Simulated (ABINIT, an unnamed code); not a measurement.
# Do two plane-wave codes agree on Ga2O3 (C2/m)?, part 3 of 3

Wanted: a cross-check of GW on Ga2O3 (C2/m) between programs and kinds of potentials.

ABINIT 10.8.3 and the unnamed code; PBE and many-body steps on it, plane waves. Known limits of the many-body steps: not at the basis limit; no spin-orbit coupling; coarse k mesh.

So far. Step 6 (ABINIT, norm-conserving, contour deformation): Against G0W0 in ABINIT (4×4×2 mesh, 156 bands, screening to 114.3 eV, Godby-Needs plasmon pole), the gap moves by −0.021 eV. Step 7 (unnamed code, norm-conserving, Godby-Needs plasmon pole): Against G0W0 in ABINIT (4×4×2 mesh, 156 bands, screening to 114.3 eV, Godby-Needs plasmon pole), the gap moves by −0.051 eV.

## (8) the unnamed code, PAW, contour deformation

This step: G0W0 on PBE, plane waves, PAW.

input.yaml

```yaml
crystal:
  lattice:
    - [6.107, -1.51855, 0.0]
    - [6.107, 1.51855, 0.0]
    - [-1.3859888959, 0.0, 5.630008738]
  atoms:
    - { symbol: Ga, position: [0.0905, 0.0905, 0.7946] }
    - { symbol: Ga, position: [0.9095, 0.9095, 0.2054] }
    - { symbol: Ga, position: [0.65866, 0.65866, 0.31402] }
    - { symbol: Ga, position: [0.34134, 0.34134, 0.68598] }
    - { symbol: O, position: [0.1645, 0.1645, 0.1098] }
    - { symbol: O, position: [0.8355, 0.8355, 0.8902] }
    - { symbol: O, position: [0.1733, 0.1733, 0.5632] }
    - { symbol: O, position: [0.8267, 0.8267, 0.4368] }
    - { symbol: O, position: [0.4959, 0.4959, 0.2566] }
    - { symbol: O, position: [0.5041, 0.5041, 0.7434] }
kpoints:
  mp_grid: { grid: [4, 4, 2] }
hamiltonian:
  xc: pbe
scf:
  occupations: { method: fixed }
gw:
  n_empty_bands: 96
  ecut_chi: 114.29
  qp_bands: [v2, c2]
  qp_kpoints: [[0.5, 0.5, 0.5], [0.0, 0.0, 0.0]]
  screening: { model: contour_deformation }
```

The run is started by

```
$ dft run input.yaml --threads 16 --pin off --max-ram 29491MiB --backend cpu --events-out ev --progress --plain --runs-dir out
```

Numbers of over 12 decimals in the logs are rounded to 6 here.

Log:

```text
[...]
Crystal: 10 atoms, lattice volume = 104.423 Å³
Basis set: ecut = 420 eV, 2037 PW (Γ)
Bands: 54, of which v1, the nominal top of the filled ones, is band 44 counted from 1 (43 counted from 0)
Symmetry: 4 space group operations
[...]
k-points: 14 of 32
[...]
SCF iter   1: F=—  HF=-18539.926260 eV  |F-HF|=—  |Δ(HF+E_count)|=         —  Δρ=1.24e-3  dr2=6.11e-4  ethr=1.77e-3  ⟨swp⟩=4.9  Hψ=2394  notcnv=0  defer=111
[...]
SCF iter   6: F=-18539.927689 eV  HF=-18539.927689 eV  |F-HF|=1.89e-8  |Δ(HF+E_count)|=   6.70e-7  Δρ=8.31e-6  dr2=7.48e-8  ethr=1.14e-10  ⟨swp⟩=8.5  Hψ=3166  notcnv=0
SCF 1 converged in 6 iterations: F = -18539.927689 eV  dr2 = 7.48e-8
[...]
NSCF: frozen V_eff on 14 k-points
G₀W₀ screening: q 1/14
[... further progress lines ...]
[...]
SCF converged after 6 iterations
Free energy (F): -18539.927689 eV
[...]
Internal energy: -18539.927689 eV  (E = F + TS)
E sigma→0 (E₀):  -18539.927689 eV
Fermi energy:    8.222671 eV
[...]
--- Band table (eV; the first three rows and the last of 14) ---
  k-point 0: bands = [... 40 lower, 7.5774, 7.7573, 7.9471, 8.2093, 10.6614, 13.9692, 15.0002, 15.0326, ... 6 higher]
  k-point 1: bands = [... 40 lower, 7.5795, 7.6085, 7.7407, 7.9279, 13.0354, 13.1647, 14.9987, 15.4967, ... 6 higher]
  k-point 2: bands = [... 40 lower, 7.1899, 7.4948, 7.7062, 8.1819, 12.9972, 14.5692, 15.2336, 16.2805, ... 6 higher]
  k-point 13: bands = [... 40 lower, 7.6028, 7.6330, 7.6400, 8.2227, 13.4521, 13.5823, 14.5200, 14.8146, ... 6 higher]
--- G₀W₀: contour deformation, 6 samples at zero and on the imaginary axis and 1 off it, 32 q-points, 96 empty bands' worth ---
[...]
0    43      7.9471   -27.1840     5.0803   -21.6008  0.7637     7.4405     7.4441  root
     0    44      8.2093   -27.8415     5.3397   -21.9651  0.7648     7.6685     7.6726  root
     0    45     10.6614   -12.2376    -3.2024   -16.6942  0.8271    11.9313    11.9156  root
     0    46     13.9692   -11.6331    -3.8764   -17.1349  0.8111    15.6370    15.5946  root
    13    43      7.6400   -27.3213     5.2189   -21.5430  0.7644     7.0760     7.0806  root
    13    44      8.2227   -27.1952     5.3660   -21.3094  0.7613     7.6989     7.7029  root
    13    45     13.4521   -13.2243    -3.4956   -18.3361  0.8102    15.1063    15.0684  root
    13    46     13.5823   -12.3823    -3.5952   -17.5350  0.8080    15.1758    15.1397  root
```

Run time: 25 s. Hardware: 16 threads of Arm Neoverse N1, shared host; peak memory 1 GiB; 5.7 min of CPU time.

This step gave:

```
G0W0 gap on the points computed : 4.213 eV
starting gap on the mesh        : 2.439 eV
Z at the valence top            : 0.7613
Z at the conduction bottom      : 0.8271
k of the valence top            : -0.5, -0.5, -0.5
k of the conduction bottom      : 0, 0, 0
gap by the linearised equation  : 4.232 eV
```

Against G0W0 in ABINIT (4×4×2 mesh, 156 bands, screening to 114.3 eV, contour deformation), the gap moves by +0.188 eV.

## (9) the unnamed code, norm-conserving, contour deformation

This step: G0W0 on PBE, plane waves, norm-conserving pseudopotentials.

input.yaml, as its differences from that of step 8:

```diff
@@ -20,2 +20,3 @@
   xc: pbe
+  pseudopotentials: { kind: nc, accuracy: stringent }
 scf:
@@ -28 +29,4 @@
   screening: { model: contour_deformation }
+  pair_densities: pseudo
+basis:
+  ecutwfc: 1224.51
```

Log:

```text
[...]
Crystal: 10 atoms, lattice volume = 104.423 Å³
Basis set: ecut = 1224.51 eV, 10161 PW (Γ)
Bands: 72, of which v1, the nominal top of the filled ones, is band 60 counted from 1 (59 counted from 0)
Symmetry: 4 space group operations
[...]
k-points: 14 of 32
[...]
0    61     12.4258   -10.9106    -3.1584   -15.1088  0.8265    13.4754    13.4655  root
     0    62     15.7113   -10.5227    -3.8398   -15.8984  0.8116    17.2833    17.2471  root
    13    59      9.3796   -26.2731     5.1896   -20.5677  0.7655     8.8600     8.8638  root
    13    60      9.9677   -26.2534     5.3414   -20.4236  0.7624     9.4757     9.4792  root
    13    61     15.1998   -11.9175    -3.4599   -16.8678  0.8105    16.7202    16.6902  root
    13    62     15.3301   -11.2323    -3.5632   -16.2574  0.8083    16.8219    16.7919  root
[key lines of the parts left out:]
SCF converged after 10 iterations
Free energy (F): -29739.820967 eV
Fermi energy:    9.967683 eV
```

The job ended after 2.8 min (16 threads; peak memory 3.1 GiB).

Numbers from this step:

- G0W0 gap on the points computed: 3.986 eV
- starting gap on the mesh: 2.458 eV
- k of the valence top: -0.5, -0.5, -0.5
- k of the conduction bottom: 0, 0, 0
- gap by the linearised equation: 4.000 eV

Against G0W0 in ABINIT (4×4×2 mesh, 156 bands, screening to 114.3 eV, contour deformation), the gap moves by −0.039 eV.

## (10) Side by side

Times are wall times on the hardware named with each run, good to a factor of about two. A run's time includes the screening step that it read.

```tsv
run	mesh	bands	screening cutoff (eV)	DFT gap (eV)	gap on the mesh (eV)	direct (eV)	ε∞ used	time
ABINIT, norm-conserving, Godby-Needs plasmon pole	4×4×2	156	114.3	2.462	4.046	4.056	4.11	-
ABINIT, norm-conserving, contour deformation	4×4×2	156	114.3	2.462	4.025	4.040	4.19	-
unnamed code, norm-conserving, Godby-Needs plasmon pole	4×4×2	156	114.29	2.458	3.995	-	4.10	2 min
unnamed code, PAW, contour deformation	4×4×2	140	114.29	2.439	4.213	-	4.13	25 s
unnamed code, norm-conserving, contour deformation	4×4×2	156	114.29	2.458	3.986	-	4.10	2.8 min
```

## (11) Summary of results

| Quantity | Value |
| --- | --- |
| ABINIT, norm-conserving, Godby-Needs plasmon pole | 4.046 eV |
| ABINIT, norm-conserving, contour deformation | 4.025 eV |
| unnamed code, norm-conserving, Godby-Needs plasmon pole | 3.995 eV |
| unnamed code, PAW, contour deformation | 4.213 eV |
| unnamed code, norm-conserving, contour deformation | 3.986 eV |
| known limits | not at the basis limit; no spin-orbit coupling; coarse k mesh |

In words: unnamed code, norm-conserving, Godby-Needs plasmon pole lies −0.051 eV from ABINIT, norm-conserving, Godby-Needs plasmon pole; the starts differ by −0.004 eV and the shifts by −0.047 eV. The unnamed code solves the quasiparticle equation for its root while ABINIT linearises it; linearised, the unnamed code gives 4.000 eV, −0.046 eV from ABINIT. The unnamed code, PAW, contour deformation lies +0.188 eV from ABINIT, norm-conserving, contour deformation; the starts differ by −0.023 eV and the shifts by +0.211 eV. The unnamed code solves the quasiparticle equation for its root while ABINIT linearises it; linearised, the unnamed code gives 4.232 eV, +0.207 eV from ABINIT. The unnamed code, norm-conserving, contour deformation lies −0.039 eV from ABINIT, norm-conserving, contour deformation; the starts differ by −0.004 eV and the shifts by −0.035 eV. The unnamed code solves the quasiparticle equation for its root while ABINIT linearises it; linearised, the unnamed code gives 4.000 eV, −0.025 eV from ABINIT. Rows with PAW differ in potentials and in the treatment of core-valence exchange; only pairs with norm-conserving files and the same frequency model test the programs themselves. The unnamed code builds its density on the GW mesh itself and its time holds the whole chain; ABINIT read a density from a denser mesh. Bands and cutoff are finite, so the gap is not at the basis limit. The miss can reach some tenths of an eV and take either sign; the mesh is an error of its own. In the G0W0 runs levels were corrected at 2 k points alone, so a gap called «on the mesh» is the least over those, and an edge elsewhere would be missed. The 4×4×2 mesh is coarse for this cell (its supercell is 12 Å along the shortest edge). The RPA ε∞ on it, from the PBE start, is 3.88, 4.10 and 4.32; such meshes misread the long-range screening, most where the gap is narrow. The many-body steps are scalar-relativistic: spin-orbit coupling is not in them.

[Paths, hosts, dates, memory and timing lines, banners, echoed tables and standing remarks are left out of the program output.]

[Logs are printed without paths, hosts, clocks, repeated set-up lines and the standing remarks that a program may print on its own settings, such as how far it seeks lower states.]

[Runs of the session that timed out or met a known fault of the program may be left out.]

[Hosts, paths, dates, database ids (printed as entryN), source tags and the programs' standing remarks are cut or masked in the printed files.]

[G0W0 gaps are taken among the corrected bands and points alone; a level outside them can change the order at an edge.]

[Where the unnamed code stands beside ABINIT at settings called matched, ABINIT's density can come from a denser mesh and the files from another edition; pairs whose starting gaps differed by over 0.03 eV were left out, so agreement reads better than it is.]
